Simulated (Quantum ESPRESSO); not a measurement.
# AgI: band edges against volume

How do the gap and the masses of AgI follow its volume? The cell was relaxed beforehand at this level; its volume lies 6.7 % under that of the starting entry.

Calculated with Quantum ESPRESSO 7.5; DFT LDA, scalar-relativistic, plane waves, GBRV ultrasoft pseudopotentials.

The database entry behind the starting cell differs from later determinations by our own check (about 0.3 % short), so it need not match the best structure at ambient conditions.

### Step 1. The structure

It takes space group F-43m (No. 216, cubic). Conventional cell: a = 6.324 Å, b = 6.324 Å, c = 6.324 Å, α = 90.00°, β = 90.00°, γ = 90.00°. Ag has 4 I at 2.74 Å nearest. I has 4 Ag at 2.74 Å nearest. Farther neighbours and most contacts between anions are not listed.

### Step 2. Ground state

The ground state of the cell from which the strained cells are made.

scf.in reads:

```
&control
   calculation = 'scf'
   prefix = 'x'
   outdir = './tmp'
   pseudo_dir = './pseudo'
   tprnfor = .true.
   tstress = .true.
/
&system
   ibrav = 0
   nat = 2
   ntyp = 2
   ecutwfc = 40.0
   ecutrho = 240.0
   occupations = 'fixed'
   nbnd = 15
/
&electrons
   conv_thr = 1.0d-12
   mixing_beta = 0.7
   electron_maxstep = 100
/
ATOMIC_SPECIES
 Ag    107.8682  Ag.upf
 I     126.9045  I.upf
CELL_PARAMETERS angstrom
     0.000000000    3.162154545    3.162154545
     3.162154545    0.000000000    3.162154545
     3.162154545    3.162154545    0.000000000
ATOMIC_POSITIONS crystal
 Ag     0.000000000   0.000000000   0.000000000
 I      0.750000000   0.750000000   0.750000000
K_POINTS automatic
 6 6 6 0 0 0
```

The run is started by

```
> OMP_NUM_THREADS=1 mpirun -n 4 pw.x -nk 4 -in scf.in > scf.out
```

The program printed:

```text
Program PWSCF v.7.5

     This program is part of the open-source Quantum ESPRESSO suite
     for quantum simulation of materials; please cite
         "P. Giannozzi et al., J. Phys.:Condens. Matter 21 395502 (2009);
         "P. Giannozzi et al., J. Phys.:Condens. Matter 29 465901 (2017);
         "P. Giannozzi et al., J. Chem. Phys. 152 154105 (2020);
     in publications or presentations arising from this work. More details at

     Message from routine setup:
[...]
Total force =     0.000000     Total SCF correction =     0.000000

     Computing stress (Cartesian axis) and pressure

          total   stress  (Ry/bohr**3)                   (kbar)     P=        0.02
   0.00000014  -0.00000000   0.00000000            0.02       -0.00        0.00
  -0.00000000   0.00000014  -0.00000000           -0.00        0.02       -0.00
   0.00000000  -0.00000000   0.00000014            0.00       -0.00        0.02

     Writing all to output data dir ./tmp/x.save/ :
     XML data file, charge density, pseudopotentials, collected wavefunctions

   JOB DONE.
[key lines of the parts left out:]
!    total energy              =    -360.42274290 Ry
convergence has been achieved in  11 iterations
```

Elapsed: 3.8 s, on 4 MPI ranks of Arm Neoverse V2, shared host; peak memory 0.08 GiB.

This step gave:

- free energy: -4903.8012 eV
- energy per atom: -2451.9006 eV
- volume per atom: 31.62 Å³
- pressure: 0.002 GPa
- gap on the ground-state mesh: 1.051 eV

At this level the gap is 1.05 eV on the k-mesh of the self-consistent run, which can miss the band edges.

### Step 3. Cell, V/V0 = 1

The unstrained member of the series.

Changes to scf.in since step 2:

```diff
@@ -14,7 +14,8 @@
    ecutrho = 240.0
-   occupations = 'fixed'
-   nbnd = 15
+   occupations = 'smearing'
+   smearing = 'gaussian'
+   degauss = 0.001
 /
 &electrons
-   conv_thr = 1.0d-12
+   conv_thr = 1.0d-10
    mixing_beta = 0.7
```

The program printed:

```text
[banner, memory and clock lines left out]
Program PWSCF v.7.5

     Message from routine setup:
     using ibrav=0 with symmetry is DISCOURAGED, use correct ibrav instead

     G-vector sticks info

     bravais-lattice index     =            0
     lattice parameter (alat)  =       8.4508  a.u.
     unit-cell volume          =     426.7523 (a.u.)^3
     number of atoms/cell      =            2
     number of atomic types    =            2
[...]
Total force =     0.000000     Total SCF correction =     0.000000

     Computing stress (Cartesian axis) and pressure

          total   stress  (Ry/bohr**3)                   (kbar)     P=        0.01
   0.00000007  -0.00000000  -0.00000000            0.01       -0.00       -0.00
  -0.00000000   0.00000007  -0.00000000           -0.00        0.01       -0.00
  -0.00000000  -0.00000000   0.00000007           -0.00       -0.00        0.01

     XML data file, charge density, pseudopotentials, collected wavefunctions
[key lines of the parts left out:]
!    total energy              =    -360.42274290 Ry
the Fermi energy is     6.8807 ev
convergence has been achieved in  10 iterations
```

Elapsed: 3.8 s, on 4 MPI ranks; peak memory 0.08 GiB.

The pressure is 0.00 GPa.

The run ends at a pressure of 0.00 GPa.

### Step 4. Band edges, V/V0 = 1

Central differences along 13 directions give the curvature at each extremum. Two step lengths are used, which the caption names.

bands.in reads:

```
&control
  verbosity = 'high'
   calculation = 'bands'
   prefix = 'x'
   outdir = './tmp'
   pseudo_dir = './pseudo'
/
&system
  nbnd = 21
   ibrav = 0
   nat = 2
   ntyp = 2
   ecutwfc = 40.0
   ecutrho = 240.0
   occupations = 'smearing'
   smearing = 'gaussian'
   degauss = 0.001
/
&electrons
  diago_full_acc = .true.
  diago_thr_init = 1.0d-9
   conv_thr = 1.0d-10
   mixing_beta = 0.7
   electron_maxstep = 100
/
ATOMIC_SPECIES
 Ag    107.8682  Ag.upf
 I     126.9045  I.upf
CELL_PARAMETERS angstrom
     0.000000000    3.162154545    3.162154545
     3.162154545    0.000000000    3.162154545
     3.162154545    3.162154545    0.000000000
ATOMIC_POSITIONS crystal
 Ag     0.000000000   0.000000000   0.000000000
 I      0.750000000   0.750000000   0.750000000
K_POINTS crystal
 106
   0.000000000  0.000000000  0.000000000 1
   0.000000000  0.004026180  0.004026180 1
   0.004026180  0.000000000  0.004026180 1
   0.004026180  0.004026180  0.000000000 1
   0.002846939  0.002846939  0.005693879 1
  -0.002846939  0.002846939  0.000000000 1
   0.002846939  0.005693879  0.002846939 1
  -0.002846939  0.000000000  0.002846939 1
      [... 98 more points cut here ...]
```

The run is started by

```
> OMP_NUM_THREADS=1 mpirun -n 4 pw.x -nk 4 -in bands.in > bands.out
```

The program printed:

```text
[banner, memory and clock lines left out]
Program PWSCF v.7.5

     Atomic positions and unit cell read from directory:
     ./tmp/x.save/

     Message from routine setup:
     using ibrav=0 with symmetry is DISCOURAGED, use correct ibrav instead

     G-vector sticks info

     bravais-lattice index     =            0
     lattice parameter (alat)  =       8.4508  a.u.
     unit-cell volume          =     426.7523 (a.u.)^3
     number of atoms/cell      =            2
     number of atomic types    =            2
     number of electrons       =        26.00
[...]
11.9151  15.1350  16.6616  16.6691  17.2742

          k =-0.0000 0.0057 0.0000 (  1837 PWs)   bands (ev):

[...]
11.9151  15.1350  16.6616  16.6691  17.2742

          k = 0.0000-0.0000 0.0057 (  1837 PWs)   bands (ev):

[...]
11.9151  15.1350  16.6616  16.6691  17.2742

     [... levels at further points cut ...]
          k = 0.0123-0.0123-0.0123 (  1837 PWs)   bands (ev):

   -84.3733 -47.9548 -47.9548 -47.9548  -6.9702   1.6469   1.6483   1.6483
     2.9250   2.9250   6.3854   6.4099   6.4099   7.4895  11.9072  11.9189
    11.9189  15.1530  16.6211  16.6211  17.2582

     XML data file, pseudopotentials, collected wavefunctions
```

Elapsed: 9.3 s, on 4 MPI ranks; peak memory 0.08 GiB.

Principal masses from central differences at 0.008 and 0.03 1/Å; none where several bands meet, where no mass tensor could be fitted or where the gap at the point is too small for a parabola; 0.04 and 0.08 1/Å away from Γ, extrapolated to zero step, since the plane-wave count jumps with k. Band extrema:

```csv
band,point,k1,k2,k3,valleys in the zone,degeneracy,E - E_VBM (eV),direct gap there (eV),m1 (m_e),m2 (m_e),m3 (m_e),DOS mass of one valley (m_e),conductivity mass (m_e),non-parabolicity (1/eV)
conduction,Γ,0,0,0,1,1,1.051,1.051,0.131,0.131,0.131,0.131,0.131,-
valence,Γ,0,0,0,1,3,0,1.051,-,-,-,-,-,-
```

The gap is 1.051 eV. Spin–orbit coupling, left out, would remix the top valence bands.

### Step 5. Cell, V/V0 = 0.98

The volume is imposed; shape and ions relax where symmetry leaves them free.

The cell differs from the one that the last finished run ended in (a 4.472 → 4.442 Å, b 4.472 → 4.442 Å, c 4.472 → 4.442 Å).

Changes to scf.in since step 3:

```diff
@@ -27,5 +27,5 @@
 CELL_PARAMETERS angstrom
-     0.000000000    3.162154545    3.162154545
-     3.162154545    0.000000000    3.162154545
-     3.162154545    3.162154545    0.000000000
+     0.000000000    3.140931392    3.140931392
+     3.140931392    0.000000000    3.140931392
+     3.140931392    3.140931392    0.000000000
 ATOMIC_POSITIONS crystal
```

The run is started by

```
> OMP_NUM_THREADS=1 mpirun -n 4 pw.x -nk 4 -in scf.in > scf.out
```

The program printed:

```text
[banner, memory and clock lines left out]
Program PWSCF v.7.5

     Message from routine setup:
     using ibrav=0 with symmetry is DISCOURAGED, use correct ibrav instead

     G-vector sticks info

     bravais-lattice index     =            0
     lattice parameter (alat)  =       8.3941  a.u.
     unit-cell volume          =     418.2173 (a.u.)^3
     number of atoms/cell      =            2
     number of atomic types    =            2
[...]
Total force =     0.000000     Total SCF correction =     0.000000

     Computing stress (Cartesian axis) and pressure

          total   stress  (Ry/bohr**3)                   (kbar)     P=        9.32
   0.00006338  -0.00000000  -0.00000000            9.32       -0.00       -0.00
  -0.00000000   0.00006338   0.00000000           -0.00        9.32        0.00
  -0.00000000   0.00000000   0.00006338           -0.00        0.00        9.32

     XML data file, charge density, pseudopotentials, collected wavefunctions
[key lines of the parts left out:]
!    total energy              =    -360.42219511 Ry
the Fermi energy is     7.2469 ev
convergence has been achieved in  10 iterations
```

It took 3.8 s on 4 MPI ranks; peak memory 0.18 GiB; 15 s of CPU time.

The pressure is 0.93 GPa.

The run ends at a pressure of 0.93 GPa.

### Step 6. Band edges, V/V0 = 0.98

bands.in reads:

```
&control
  verbosity = 'high'
   calculation = 'bands'
   prefix = 'x'
   outdir = './tmp'
   pseudo_dir = './pseudo'
/
&system
  nbnd = 21
   ibrav = 0
   nat = 2
   ntyp = 2
   ecutwfc = 40.0
   ecutrho = 240.0
   occupations = 'smearing'
   smearing = 'gaussian'
   degauss = 0.001
/
&electrons
  diago_full_acc = .true.
  diago_thr_init = 1.0d-9
   conv_thr = 1.0d-10
   mixing_beta = 0.7
   electron_maxstep = 100
/
ATOMIC_SPECIES
 Ag    107.8682  Ag.upf
 I     126.9045  I.upf
CELL_PARAMETERS angstrom
     0.000000000    3.140931392    3.140931392
     3.140931392    0.000000000    3.140931392
     3.140931392    3.140931392    0.000000000
ATOMIC_POSITIONS crystal
 Ag     0.000000000   0.000000000   0.000000000
 I      0.750000000   0.750000000   0.750000000
K_POINTS crystal
 106
   0.000000000  0.000000000  0.000000000 1
   0.000000000  0.003999158  0.003999158 1
   0.003999158  0.000000000  0.003999158 1
   0.003999158  0.003999158  0.000000000 1
   0.002827832  0.002827832  0.005655664 1
  -0.002827832  0.002827832  0.000000000 1
   0.002827832  0.005655664  0.002827832 1
  -0.002827832  0.000000000  0.002827832 1
      [... 98 more points cut here ...]
```

The run is started by

```
> OMP_NUM_THREADS=1 mpirun -n 4 pw.x -nk 4 -in bands.in > bands.out
```

The program printed:

```text
[banner, memory and clock lines left out]
Program PWSCF v.7.5

     Atomic positions and unit cell read from directory:
     ./tmp/x.save/

     Message from routine setup:
     using ibrav=0 with symmetry is DISCOURAGED, use correct ibrav instead

     G-vector sticks info

     bravais-lattice index     =            0
     lattice parameter (alat)  =       8.3941  a.u.
     unit-cell volume          =     418.2173 (a.u.)^3
     number of atoms/cell      =            2
     number of atomic types    =            2
     number of electrons       =        26.00
[...]
12.1818  15.4562  16.9938  17.0020  17.5697

          k = 0.0000 0.0057-0.0000 (  1807 PWs)   bands (ev):

[...]
12.1818  15.4562  16.9938  17.0020  17.5697

          k =-0.0000 0.0000 0.0057 (  1807 PWs)   bands (ev):

[...]
12.1818  15.4562  16.9938  17.0020  17.5697

     [... levels at further points cut ...]
          k = 0.0122-0.0122-0.0122 (  1807 PWs)   bands (ev):

   -84.1661 -47.7486 -47.7486 -47.7486  -6.7935   1.8121   1.8136   1.8136
     3.1234   3.1234   6.6897   6.7147   6.7147   7.7974  12.1741  12.1856
    12.1856  15.4741  16.9506  16.9506  17.5541

     XML data file, pseudopotentials, collected wavefunctions
```

Wall time 10 s (4 MPI ranks); peak memory 0.18 GiB.

Principal masses from central differences at 0.008 and 0.03 1/Å; none where several bands meet, where no mass tensor could be fitted or where the gap at the point is too small for a parabola; 0.04 and 0.08 1/Å away from Γ, extrapolated to zero step, since the plane-wave count jumps with k. Band extrema:

```csv
band,point,k1,k2,k3,valleys in the zone,degeneracy,E - E_VBM (eV),direct gap there (eV),m1 (m_e),m2 (m_e),m3 (m_e),DOS mass of one valley (m_e),conductivity mass (m_e),non-parabolicity (1/eV)
conduction,Γ,0,0,0,1,1,1.054,1.054,0.13,0.13,0.13,0.13,0.13,-
valence,Γ,0,0,0,1,3,0,1.054,-,-,-,-,-,-
```

The gap is 1.054 eV, +3 meV against the first member of the series.

### Step 7. Cell, V/V0 = 1.02

The cell differs from the one that the last finished run ended in (a 4.442 → 4.502 Å, b 4.442 → 4.502 Å, c 4.442 → 4.502 Å).

Changes to scf.in since step 5:

```diff
@@ -27,5 +27,5 @@
 CELL_PARAMETERS angstrom
-     0.000000000    3.140931392    3.140931392
-     3.140931392    0.000000000    3.140931392
-     3.140931392    3.140931392    0.000000000
+     0.000000000    3.183096576    3.183096576
+     3.183096576    0.000000000    3.183096576
+     3.183096576    3.183096576    0.000000000
 ATOMIC_POSITIONS crystal
```

The run is started by

```
> OMP_NUM_THREADS=1 mpirun -n 4 pw.x -nk 4 -in scf.in > scf.out
```

The program printed:

```text
[banner, memory and clock lines left out]
Program PWSCF v.7.5

     Message from routine setup:
     using ibrav=0 with symmetry is DISCOURAGED, use correct ibrav instead

     G-vector sticks info

     bravais-lattice index     =            0
     lattice parameter (alat)  =       8.5068  a.u.
     unit-cell volume          =     435.2873 (a.u.)^3
     number of atoms/cell      =            2
     number of atomic types    =            2
[...]
Total force =     0.000000     Total SCF correction =     0.000000

     Computing stress (Cartesian axis) and pressure

          total   stress  (Ry/bohr**3)                   (kbar)     P=       -8.22
  -0.00005586   0.00000000   0.00000000           -8.22        0.00        0.00
   0.00000000  -0.00005586   0.00000000            0.00       -8.22        0.00
   0.00000000   0.00000000  -0.00005586            0.00        0.00       -8.22

     XML data file, charge density, pseudopotentials, collected wavefunctions
[key lines of the parts left out:]
!    total energy              =    -360.42279744 Ry
the Fermi energy is     6.5283 ev
convergence has been achieved in  10 iterations
```

Wall time 3.8 s (4 MPI ranks); peak memory 0.18 GiB; 15 s of CPU time.

The pressure is -0.82 GPa.

The run ends at a pressure of -0.82 GPa.

### Step 8. Band edges, V/V0 = 1.02

bands.in reads:

```
&control
  verbosity = 'high'
   calculation = 'bands'
   prefix = 'x'
   outdir = './tmp'
   pseudo_dir = './pseudo'
/
&system
  nbnd = 21
   ibrav = 0
   nat = 2
   ntyp = 2
   ecutwfc = 40.0
   ecutrho = 240.0
   occupations = 'smearing'
   smearing = 'gaussian'
   degauss = 0.001
/
&electrons
  diago_full_acc = .true.
  diago_thr_init = 1.0d-9
   conv_thr = 1.0d-10
   mixing_beta = 0.7
   electron_maxstep = 100
/
ATOMIC_SPECIES
 Ag    107.8682  Ag.upf
 I     126.9045  I.upf
CELL_PARAMETERS angstrom
     0.000000000    3.183096576    3.183096576
     3.183096576    0.000000000    3.183096576
     3.183096576    3.183096576    0.000000000
ATOMIC_POSITIONS crystal
 Ag     0.000000000   0.000000000   0.000000000
 I      0.750000000   0.750000000   0.750000000
K_POINTS crystal
 106
   0.000000000  0.000000000  0.000000000 1
   0.000000000  0.004052844  0.004052844 1
   0.004052844  0.000000000  0.004052844 1
   0.004052844  0.004052844  0.000000000 1
   0.002865794  0.002865794  0.005731588 1
  -0.002865794  0.002865794  0.000000000 1
   0.002865794  0.005731588  0.002865794 1
  -0.002865794  0.000000000  0.002865794 1
      [... 98 more points cut here ...]
```

The run is started by

```
> OMP_NUM_THREADS=1 mpirun -n 4 pw.x -nk 4 -in bands.in > bands.out
```

The program printed:

```text
[banner, memory and clock lines left out]
Program PWSCF v.7.5

     Atomic positions and unit cell read from directory:
     ./tmp/x.save/

     Message from routine setup:
     using ibrav=0 with symmetry is DISCOURAGED, use correct ibrav instead

     G-vector sticks info

     bravais-lattice index     =            0
     lattice parameter (alat)  =       8.5068  a.u.
     unit-cell volume          =     435.2873 (a.u.)^3
     number of atoms/cell      =            2
     number of atomic types    =            2
     number of electrons       =        26.00
[...]
11.6591  14.8254  16.3427  16.3498  16.9892

          k = 0.0000 0.0057-0.0000 (  1837 PWs)   bands (ev):

[...]
11.6591  14.8254  16.3427  16.3498  16.9892

          k =-0.0000 0.0000 0.0057 (  1837 PWs)   bands (ev):

[...]
11.6591  14.8254  16.3427  16.3498  16.9892

     [... levels at further points cut ...]
          k = 0.0124-0.0124-0.0124 (  1850 PWs)   bands (ev):

   -84.5735 -48.1540 -48.1538 -48.1538  -7.1405   1.4877   1.4891   1.4891
     2.7332   2.7332   6.0936   6.1177   6.1177   7.1949  11.6509  11.6628
    11.6628  14.8435  16.3046  16.3046  16.9729

     XML data file, pseudopotentials, collected wavefunctions
```

Elapsed: 9.2 s, on 4 MPI ranks; peak memory 0.18 GiB; 37 s of CPU time.

Principal masses from central differences at 0.008 and 0.03 1/Å; none where several bands meet, where no mass tensor could be fitted or where the gap at the point is too small for a parabola; 0.04 and 0.08 1/Å away from Γ, extrapolated to zero step, since the plane-wave count jumps with k. Band extrema:

```csv
band,point,k1,k2,k3,valleys in the zone,degeneracy,E - E_VBM (eV),direct gap there (eV),m1 (m_e),m2 (m_e),m3 (m_e),DOS mass of one valley (m_e),conductivity mass (m_e),non-parabolicity (1/eV)
conduction,Γ,0,0,0,1,1,1.049,1.049,0.133,0.133,0.133,0.133,0.133,-
valence,Γ,0,0,0,1,3,0,1.049,-,-,-,-,-,-
```

The gap is 1.049 eV, -2 meV against the first member of the series.

### Step 9. Cell, V/V0 = 0.96

The cell differs from the one that the last finished run ended in (a 4.502 → 4.412 Å, b 4.502 → 4.412 Å, c 4.502 → 4.412 Å).

Changes to scf.in since step 7:

```diff
@@ -27,5 +27,5 @@
 CELL_PARAMETERS angstrom
-     0.000000000    3.183096576    3.183096576
-     3.183096576    0.000000000    3.183096576
-     3.183096576    3.183096576    0.000000000
+     0.000000000    3.119417488    3.119417488
+     3.119417488    0.000000000    3.119417488
+     3.119417488    3.119417488    0.000000000
 ATOMIC_POSITIONS crystal
```

The run is started by

```
> OMP_NUM_THREADS=1 mpirun -n 4 pw.x -nk 4 -in scf.in > scf.out
```

The program printed:

```text
[banner, memory and clock lines left out]
Program PWSCF v.7.5

     Message from routine setup:
     using ibrav=0 with symmetry is DISCOURAGED, use correct ibrav instead

     G-vector sticks info

     bravais-lattice index     =            0
     lattice parameter (alat)  =       8.3366  a.u.
     unit-cell volume          =     409.6822 (a.u.)^3
     number of atoms/cell      =            2
     number of atomic types    =            2
[...]
Total force =     0.000000     Total SCF correction =     0.000000

     Computing stress (Cartesian axis) and pressure

          total   stress  (Ry/bohr**3)                   (kbar)     P=       19.95
   0.00013565   0.00000000   0.00000000           19.95        0.00        0.00
   0.00000000   0.00013565   0.00000000            0.00       19.95        0.00
   0.00000000   0.00000000   0.00013565            0.00        0.00       19.95

     XML data file, charge density, pseudopotentials, collected wavefunctions
[key lines of the parts left out:]
!    total energy              =    -360.42104662 Ry
the Fermi energy is     7.6278 ev
convergence has been achieved in   9 iterations
```

It took 3.5 s on 4 MPI ranks; peak memory 0.18 GiB.

The pressure is 1.99 GPa.

The run ends at a pressure of 1.99 GPa.

(Part 1 of 3 ends here.)

[Launcher and loader lines and one remark on files are left out of these logs.]

[Logs are printed without paths, hosts, clocks, repeated set-up lines and the standing remarks that a program may print on its own settings, such as how far it seeks lower states.]

[Hosts, paths, dates, database ids (printed as entryN), source tags and the programs' standing remarks are cut or masked in the printed files.]
